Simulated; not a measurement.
# Charge state 0 of F_O in SiO2 (P3_221), part 2 of 2

Wanted: the geometry of F_O at charge 0 in SiO2 (P3_221), and the states that it brings. We take a cell of 72 host atoms with 1 O taken out and 1 F put in.

Plane-wave PAW DFT, PBE; relaxation and single points of a defect supercell.

So far: Set-up; Geometry, PBE.

### Step 2. Geometry, PBE (continued)

Level of this step: plane-wave PAW DFT, PBE; relaxation of all atoms of a supercell; PAW set soft_1.

Step by step:

```tsv
step	energy less that of the first step (eV)	largest force component (eV/Å)
1	0.0000	6.2379
2	-2.1893	4.1776
3	-3.8795	0.9979
4	-4.0270	0.4555
5	-4.1130	0.6322
6	-4.2172	0.7907
7	-4.4028	0.8695
8	-4.5659	0.6019
9	-4.6657	1.2527
10	-4.7235	0.8115
11	-4.7655	0.1696
12	-4.8123	0.1876
13	-4.8284	0.0616
14	-4.8296	0.0594
15	-4.8304	0.0086
```

The atoms that moved most (Å, from the sites as typed, ahead of the random displacement, the mean shift of all atoms taken out):

```tsv
atom	dx	dy	dz	length
F5	0.615	0.077	0.516	0.806
O17	0.249	-0.504	0.029	0.563
O4	-0.296	0.145	-0.269	0.426
O18	0.291	-0.032	0.301	0.420
O51	0.263	-0.048	0.161	0.312
Si46	0.230	-0.128	0.117	0.288
Si21	-0.239	0.014	-0.129	0.272
Si11	0.202	-0.110	0.142	0.271
```

The largest force component ends at 0.0086 eV/Å, within the tolerance of 0.02 eV/Å. The energy fell by 4.83 eV, counted from the randomly displaced start.

Neighbours of F5 at the end:

```tsv
atom	distance (Å)
Si11	1.605
O17	2.480
Si21	2.606
O15	2.625
O7	2.697
O69	3.040
O36	3.109
O61	3.123
O27	3.175
```

Among the bonds that opened: Si21–F5 1.63 to 2.61 Å.

### Step 3. Single point

The energy is taken again at one point at (¼, ¼, ¼), on the same structure.

The sampling is now one point at (¼, ¼, ¼).

The input, q0_M1.e600/input.yaml:

```yaml
crystal:
  checkpoint: "../q0_M1.relax.run"
  host: checkpoint
basis:
  ecutwfc: 600
  xc_grid: 2
hamiltonian:
  xc: pbe
  pseudopotentials: { kind: paw, paw: { folder: soft_1 } }
kpoints:
  mp_grid: { grid: [1, 1, 1], shift: [0.25, 0.25, 0.25] }
magnetization:
  spin_polarized: true
  initial_magnetization: 1
  spin_locking: { lock_magnetization: hard }
scf:
  occupations: { method: fixed }
  max_iter: 60
output:
  forces: true
  charged_corrections:
    epsilon: [2.49, 2.49, 2.52]
    static_epsilon: [4.63, 4.63, 4.85]
    defect_position: [0.292779, 0.42071, 0.436091]
  eigenvalues: true
checkpoint:
  write: "../q0_M1.e600.run"
  compress: false
  write_wavefunctions: false
  write_every: 100000
```

The run is started by

```bash
dft run input.yaml --threads 8 --pin off --max-ram 17899MiB --backend cpu --events-out ev --progress --plain --runs-dir out
```

Numbers of over 12 decimals in the logs are rounded to 6 here.

What it wrote:

```text
[...]
crystal.checkpoint: the structure is that of <dir>, a `relax` run, at its step 15: its result, under pbe at a charge of 0 e; 72 atoms read, 0 with a starting moment; no density is read with it (checkpoint.read); crystal.structure_sha256 for this input is
[...]
Crystal: 72 atoms, lattice volume = 962.197 Å³
Basis set: ecut = 600 eV, 32091 PW (Γ), exchange–correlation on 162×162×180 points (8 copies of the dense FFT grid, shifted against one another)
Bands: 265, of which v1, the nominal top of the filled ones, is band 193 counted from 1 (192 counted from 0)
Symmetry: 1 space group operations
[...]
k-points: 1
[...]
Starting moments: Σ|m| = 1 μB on 72 of 72 sites
[...]
SCF iter   1: F=—  HF=-42857.809102 eV  |F-HF|=—  |Δ(HF+E_count)|=         —  Δρ=6.68e-2 (↑6.49e-2 ↓6.68e-2)  dr2=1.53e2  dr2_m=1.97e-1  M=1.000 μB ∫|m|=1.019 μB  β_m=0.30  ethr=3.10e-3  ⟨swp⟩=5.0  Hψ=1934  notcnv=0  defer=134
[...]
SCF iter  12: F=-42816.112620 eV  HF=-42816.112620 eV  |F-HF|=5.91e-9  |Δ(HF+E_count)|=   2.37e-8  Δρ=9.38e-7 (↑8.45e-7 ↓9.38e-7)  dr2=2.22e-8  dr2_m=2.36e-10  M=1.000 μB ∫|m|=1.035 μB  ethr=2.60e-11  ⟨swp⟩=17.0  Hψ=3718  notcnv=0
SCF 1 converged in 12 iterations: F = -42816.112620 eV  dr2 = 2.22e-8
[...]
SCF converged after 12 iterations
[...]
Magnetization: 1.0000 μB (193.0000 up, 192.0000 down)
Absolute magnetization: 1.0366 μB (∫|ρ↑−ρ↓|, with the PAW one-centre terms)
[...]
Per-site moments (μB) at R_I (Å): [(0.000621064, 0.668652), (-7.22844285373646e-6, 0.671012), (0.000247151, 0.671115), [... 69 left out ...]
Free energy (F): -42816.112620 eV
[...]
Internal energy: -42816.112620 eV  (E = F + TS)
E sigma→0 (E₀):  -42816.112620 eV
Fermi energy:    5.160378 (↑ 5.160378, ↓ 1.932929) eV
[...]
--- Forces (eV/Å), atoms counted from 1 ---
  atom   1  Si    -0.00007779     0.02675680     0.01670947
  atom   2  Si    -0.00580600    -0.00097206     0.00242824
  [... 1 atom left out ...]
  atom   4  O     -0.01278962    -0.02014149    -0.03359880
  atom   5  F      0.02450162    -0.03202506     0.02641843
  [... 1 atom left out ...]
  atom   7  O      0.01359181    -0.02302278    -0.01128060
  [... 3 atoms left out ...]
  atom  11  Si    -0.00509283     0.03737497    -0.00255189
  [... 3 atoms left out ...]
  atom  15  O      0.00863966     0.00708532    -0.00492804
  [... 1 atom left out ...]
  atom  17  O      0.00382685    -0.01007926     0.01633161
  [... 3 atoms left out ...]
  atom  21  Si     0.01394369    -0.03872001     0.04367404
  [... 3 atoms left out ...]
  atom  25  O     -0.02724926     0.03945963     0.00477790
  [... 1 atom left out ...]
  atom  27  O      0.01009874     0.04284636    -0.04514579
  [... 25 atoms left out ...]
  atom  53  O      0.00195415    -0.01612105     0.01897809
  [... 19 atoms left out ...]
  max |Σ_I F_I| component: 2.18e-5 eV/Å
--- Band table (eV) ---
[...]
```

The job ended after 31 s (8 threads of Arm Neoverse V2, shared host; peak memory 4.3 GiB).

Reading the cycles: dr2 is the Hartree energy of the density residual (eV), the measure of convergence; HF is the Harris–Foulkes estimate of the energy, which meets the free energy F at convergence.

Under PBE at one point at (¼, ¼, ¼) the largest force component on this structure is 0.05 eV/Å. Filled and empty levels lie 1.72 eV apart.

The largest moments in the atoms' spheres: Si21 0.11, O4 0.07, O25 0.05, F5 0.05, O27 0.04, O7 0.00 μB.

### Step 4. A series in cutoff

q0_M1.e250/input.yaml, as its differences from q0_M1.e600/input.yaml of step 3:

```diff
@@ -4,3 +4,3 @@
 basis:
-  ecutwfc: 600
+  ecutwfc: 250
   xc_grid: 2
@@ -26,3 +26,3 @@
 checkpoint:
-  write: "../q0_M1.e600.run"
+  write: "../q0_M1.e250.run"
   compress: false
```

Single points on the same structure, on Arm Neoverse V2, shared host:

```tsv
setting	threads	energy less the last (eV)	largest force (eV/Å)	SCF cycles	time	peak memory (GiB)
ecutwfc 250	8	71.3868	0.172	11	11 s	1.5
ecutwfc 300	8	16.1837	0.097	11	13 s	1.9
ecutwfc 350	8	3.0704	0.048	12	16 s	2.2
ecutwfc 420	8	0.2326	0.046	12	19 s	2.7
ecutwfc 500	8	0.0737	0.046	12	25 s	3.4
ecutwfc 750	8	0.0000	0.045	12	48 s	5.8
```

### Step 5. Outcome

| Property | Result |
| --- | --- |
| charge | 0 |
| total moment | 1.00 μB, locked in the input |
| energy gained in the first finished relaxation of this state as set up | 4.83 eV, from the randomly displaced start |
| largest displacement from the ideal sites | 0.81 Å |
| neighbours of F5 | Si 1.61, O 2.48, Si 2.61, O 2.62, O 2.70, O 3.04 Å |
| move of F5 off its site | 0.81 Å |
| largest moment in an atom's sphere | 0.11 μB on Si21, 1.9 Å from the centre |

**Reading.** At charge 0 the cell relaxes by 4.83 eV from its start (a figure that depends in part on that start) in its first finished relaxation; after the last one (PBE) atoms stand up to 0.81 Å from the ideal sites. The energy fell by 4.830 eV from the randomly displaced start; against the sites as typed, F5 ends farthest off, by 0.81 Å, once the mean shift is taken out. F5 ends 0.81 Å from where it was put, so the defect's name tells the start alone. The character of the states at the filling edge was not obtained, because no run with that analysis finished for this charge. Keep in mind: one k-point off the zone centre stands for the whole zone; PBE makes the gap too small and tends to spread out bound carriers.

[Logs are printed without paths, hosts, clocks, repeated set-up lines and the standing remarks that a program may print on its own settings, such as how far it seeks lower states.]

[Hosts, paths, dates, database ids (printed as entryN), source tags and the programs' standing remarks are cut or masked in the printed files.]

[A defect's name tells the site on which it was built; relaxed atoms can leave that site.]

[For some hosts the program warned that the k-mesh of the response run may be too coarse for force constants and the static dielectric constant; such warnings are not shown here.]
